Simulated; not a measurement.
Entries from a set of simulations; values are calculated unless marked as measured.

## The energy per atom of LaSi (Cmcm)

The structure is orthorhombic, space group Cmcm (No. 63). Conventional cell: a = 4.610 Å, b = 13.440 Å, c = 6.655 Å, α = 90.00°, β = 90.00°, γ = 90.00°. La has 6 Si at 3.17 to 3.24 Å nearest. La has 8 Si at 3.16 to 3.24 Å nearest. Nearest to Si lie 2 Si at 2.48 to 2.60 Å and 7 La at 3.16 to 3.24 Å. Farther neighbours are not listed.

```
La Si
1.0
     2.30524   -6.72014    0.00000
     2.30524    6.72014    0.00000
     0.00000    0.00000    6.65507
La Si
4 4
Direct
  0.27534 0.72466 0.25000
  0.72466 0.27534 0.75000
  0.55149 0.44851 0.25000
  0.44851 0.55149 0.75000
  0.09127 0.90873 0.93609
  0.90873 0.09127 0.06391
  0.90873 0.09127 0.43609
  0.09127 0.90873 0.56391
```

| Item | Value |
| --- | --- |
| method | plane-wave PAW DFT, r2SCAN; relaxation of a reference phase for chemical potentials; PAW set soft_1 |
| program | unnamed code |
| settings | cutoff 500 eV, 9×9×6 k-mesh, smearing width 0.05 eV, PAW set soft 1 |
| cost | 1 run, 1.9 min in all on 4 threads of Arm Neoverse V1, shared host (the runs of this entry) |
| formation energy from La (dhcp) and Si (diamond) | -0.809 eV/atom |
| volume per atom, start and end | 25.73 and 25.77 Å³ |
| cell vectors at the end, lengths | 7.105, 7.105, 6.655 Å |

The cell grew by 0.2 % in volume. The energy per atom is on the program's own zero and has a meaning only in differences between runs alike.

[Logs are printed without paths, hosts, clocks, repeated set-up lines and the standing remarks that a program may print on its own settings, such as how far it seeks lower states.]

[Hosts, paths, dates, database ids (printed as entryN), source tags and the programs' standing remarks are cut or masked in the printed files.]
